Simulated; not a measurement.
# CsO with a Cs vacancy: unfolded bands, part 3 of 3

Aim: the bands of CsO with a Cs vacancy unfolded onto the small cell's zone, to see what the defect does to them. Spin–orbit coupling is left out of the bands throughout.

DFT, PBEsol, plane-wave PAW, default files, scalar-relativistic.

So far. Step 2 (The host crystal): The largest force, 1.03 eV/Å, shows that the atoms would still move at this level, mesh and basis. At -1.8 GPa the cell is away from the equilibrium volume of this level: left free, it would shrink.

## (4) Unfolding onto the small cell (continued)

Maxima picked by a test of local sharpness, so broad peaks and shoulders can be missing; peaks within 0.45 eV of a curve's cut are left out. Valence peaks, by row:

| photon energy (eV) | binding energy (eV) | height (% of the maximum within 13 eV) | main shell | its share (%) |
| --- | --- | --- | --- | --- |
| 21.2 | 8.3 | 100 | Cs 5p | 97.56 |
| 21.2 | 5.4 | 16.66 | O 2p | 82.31 |
| 21.2 | 3.8 | 27.99 | O 2p | 95.49 |
| 21.2 | 0.35 | 41.65 | O 2p | 99.06 |
| 150 | 21.25 | 33.57 | O 2s | 60.44 |
| 150 | 14.1 | 38 | O 2s | 92.23 |
| 150 | 8.4 | 25.42 | Cs 5p | 67.8 |
| 150 | 5.35 | 40.99 | O 2p | 81.45 |
| 150 | 3.8 | 65.54 | O 2p | 98.53 |
| 150 | 0.35 | 100 | O 2p | 99.67 |
| 600 | 21.3 | 50.01 | Cs 5s | 57.1 |
| 600 | 14.1 | 38.21 | O 2s | 94.51 |
| 600 | 8.3 | 100 | Cs 5p | 96.64 |
| 600 | 5.4 | 17.09 | O 2s | 42.45 |
| 600 | 3.8 | 15.24 | O 2p | 85.57 |
| 600 | 0.35 | 20.85 | O 2p | 96.51 |
| 1487 | 21.4 | 36.44 | Cs 5s | 74.47 |
| 1487 | 14.1 | 17.51 | O 2s | 90.56 |
| 1487 | 8.3 | 100 | Cs 5p | 98.74 |
| 1487 | 5.5 | 7.488 | Cs 5p | 42.46 |
| 9252 | 21.45 | 56.47 | Cs 5s | 94.06 |
| 9252 | 14.1 | 7.255 | O 2s | 71.99 |
| 9252 | 8.3 | 100 | Cs 5p | 99.27 |

The intensity has structure finer than the step of the table below, so its rows give means over 1 eV, whole bins alone (the curve runs from -23.9 to 1.43 eV). Peaks (eV: height): O K -5.4: 29.8, -3.8: 55.9, -0.4: 98.4; O K, E along x -3.7: 85.7, -0.4: 172; O K, E along y -5.4: 79.3; O K, E along z -3.8: 78.1, -0.4: 122.

Shapes are the site's partial DOS without matrix elements, which overweights lines from ligand s bands. The intensity by emission energy less the core level's binding energy, zero at the Fermi level; means over each step; values in % of the unpolarised maximum:

| emission energy less the core level's binding energy (eV) | O K | O K, E along x | O K, E along y | O K, E along z |
| --- | --- | --- | --- | --- |
| -23 | 0.507 | 0.0925 | 1.34 | 0.0901 |
| -22 | 1.12 | 0.180 | 3.00 | 0.176 |
| -21 | 1.45 | 0.195 | 3.96 | 0.196 |
| -20 | 0.883 | 0.117 | 2.41 | 0.117 |
| -19 | 0.411 | 0.0863 | 1.06 | 0.0864 |
| -18 | 0.277 | 0.0828 | 0.666 | 0.0835 |
| -17 | 0.272 | 0.0897 | 0.635 | 0.0912 |
| -16 | 0.390 | 0.104 | 0.960 | 0.107 |
| -15 | 0.981 | 0.127 | 2.68 | 0.141 |
| -14 | 1.90 | 0.162 | 5.34 | 0.188 |
| -13 | 0.839 | 0.210 | 2.09 | 0.216 |
| -12 | 0.506 | 0.303 | 0.915 | 0.298 |
| -11 | 0.602 | 0.528 | 0.775 | 0.503 |
| -10 | 1.36 | 1.50 | 1.22 | 1.37 |
| -9 | 4.56 | 5.44 | 3.49 | 4.75 |
| -8 | 4.03 | 3.95 | 4.00 | 4.13 |
| -7 | 2.68 | 1.63 | 4.54 | 1.85 |
| -6 | 12.1 | 2.41 | 31.0 | 2.94 |
| -5 | 23.5 | 8.94 | 46.7 | 14.8 |
| -4 | 44.3 | 63.0 | 6.24 | 63.5 |
| -3 | 14.8 | 24.1 | 1.91 | 18.5 |
| -2 | 2.95 | 4.10 | 0.885 | 3.84 |
| -1 | 20.6 | 27.8 | 0.768 | 33.2 |
| 0 | 46.3 | 76.2 | 0.765 | 60.5 |

Broadened DOS, unweighted empty DOS against E, zero at the Fermi level; read off at these points:

| E (eV) | broadened DOS, unweighted empty DOS (states/eV/cell) |
| --- | --- |
| -0.93 | 0.00106 |
| -0.62 | 0.0441 |
| -0.33 | 0.490 |
| -0.12 | 1.18 |
| -0.03 | 1.48 |
| 0.07 | 1.60 |
| 0.17 | 1.51 |
| 0.47 | 0.553 |
| 0.78 | 0.0604 |
| 1.07 | 0.00220 |
| 1.27 | 0.00184 |
| 1.57 | 0.0373 |
| 1.88 | 0.323 |
| 2.17 | 1.30 |
| 2.48 | 3.21 |
| 2.77 | 6.44 |
| 2.98 | 8.64 |
| 3.27 | 9.73 |
| 3.58 | 9.88 |
| 3.88 | 11.6 |
| 4.17 | 13.3 |
| 4.28 | 13.4 |
| 4.38 | 13.4 |
| 4.67 | 12.8 |
| 4.97 | 11.9 |

The spectra weight each projected shell by its atomic cross section (Dirac–Hartree–Slater) and angular factor, for linear light with the analyser at 30° from the polarisation. Broadening, on top of any smearing of the DOS itself: a Gaussian of 0.6 eV and a Lorentzian of 0.05 eV plus 0.08 times the binding energy (full widths), Fermi edge at 77 K. Curves are cut 10 eV under the photon energy, above any shell that the free atom's threshold puts out of reach, or at the lower edge of the window: 11.2 eV at 21.2 eV, 23.9 eV at 150 eV, 23.9 eV at 600 eV, 23.9 eV at 1486.7 eV and 23.9 eV at 9251.7 eV. Dipole terms alone, which is rough above 3 keV; no background, satellites or final-state effects.

How the area divides among the shells (%):

| shell | 21.2 eV | 150 eV | 600 eV | 1486.7 eV | 9251.7 eV |
| --- | --- | --- | --- | --- | --- |
| Cs 5s | 0.0 | 7.7 | 17.5 | 22.1 | 40.3 |
| Cs 5p | 69.6 | 8.2 | 41.4 | 57.0 | 53.4 |
| O 2s | 0.0 | 33.6 | 31.6 | 18.7 | 5.7 |
| O 2p | 30.4 | 50.5 | 9.3 | 1.9 | 0.1 |

Cross sections used, in Mb an electron:

| shell | 21.2 eV | 150 eV | 600 eV | 1486.7 eV | 9251.7 eV |
| --- | --- | --- | --- | --- | --- |
| Cs 5s | - | 0.039 | 0.0057 | 0.0013 | 3.8e-5 |
| Cs 5p | 4.1 | 0.024 | 0.0049 | 0.0011 | 1.9e-5 |
| O 2s | - | 0.15 | 0.0091 | 9.4e-4 | 4.8e-6 |
| O 2p | 2.7 | 0.098 | 0.0014 | 6.3e-5 | 5.3e-8 |

The largest force component on a free atom is 0.011 eV/Å, so the atoms are at rest for these settings too. At the Fermi level the DOS is 9.00 states/eV a cell, and on the broadened curves O 2p holds 94 % of the total there.

## (5) What came out

```json
{
  "least gap of the main run, on its meshes and path": "under 0.05 eV or none",
  "weight of the stored levels near the edges (6 eV each way at most) held by levels of under half a state": "65 %, in 30.6 levels a point",
  "strongest listed peak within 13 eV of the zero, at 1486.7 eV": "8.3 eV binding, mostly Cs 5p",
  "strongest listed peak within 13 eV of the zero, at 21.2 eV": "8.3 eV binding, mostly Cs 5p"
}
```

In words: In CsO with a Cs vacancy, 4 % of the unfolded weight of the stored levels near the edges (6 eV each way at most) lies in levels of weight 0.8 or more, which follow one band of the small cell, and 65 % in levels under 0.5 (counting the strongest levels, 40 or so a point); close or degenerate levels can share a band's weight without a visible splitting, and the cell has no clear gap on its mesh. At 21.2 eV the valence spectrum has its highest listed peaks within 10.8 eV at 0.3 eV (O 2p), 3.8 eV (O 2p) and 8.3 eV (Cs 5p). At 1486.7 eV the valence spectrum has its highest listed peak within 13 eV at 8.3 eV (Cs 5p). The shell named is the one with most of the intensity, cross sections included, not always the one with most states there. The state is magnetic, reached from one typed start; no other magnetic start was tried. The k-mesh is coarse for a metal, so the DOS at the Fermi level and fine peaks carry mesh artefacts. Spin–orbit coupling is left out, which matters for the heavy atoms here. Point labels of the unfolded spectra are those of the small cell's ideal zone; band tables of other cells use their own zones, and a strained cell shifts the points a little. One cell of 15 atoms and one direction of each star were sampled; over many such cells the split levels would merge into broadened bands.

Wall times of the underlying runs (cutoff 420 eV), all on 2 threads of Arm Neoverse V2, shared host:

| run | level | formula | atoms | k-mesh | wall time |
| --- | --- | --- | --- | --- | --- |
| SCF | PBEsol | CsO | 4 | 6×6×6 | 2.8 s |
| relaxation of atoms | PBEsol, spin-polarised | Cs7O8 | 15 | 4×4×2 | 7.1 min |
| SCF, states at listed k-points and DOS | PBEsol, spin-polarised | Cs7O8 | 15 | 4×4×2 | 5.1 min |

[Logs are printed without paths, hosts, clocks, repeated set-up lines and the standing remarks that a program may print on its own settings, such as how far it seeks lower states.]

[Hosts, paths, dates, database ids (printed as entryN), source tags and the programs' standing remarks are cut or masked in the printed files.]

[Maps of the electrostatic potential energy from the program leave out the sawtooth potential of an applied field or a dipole correction, so their vacuum need not be flat; work functions include it.]
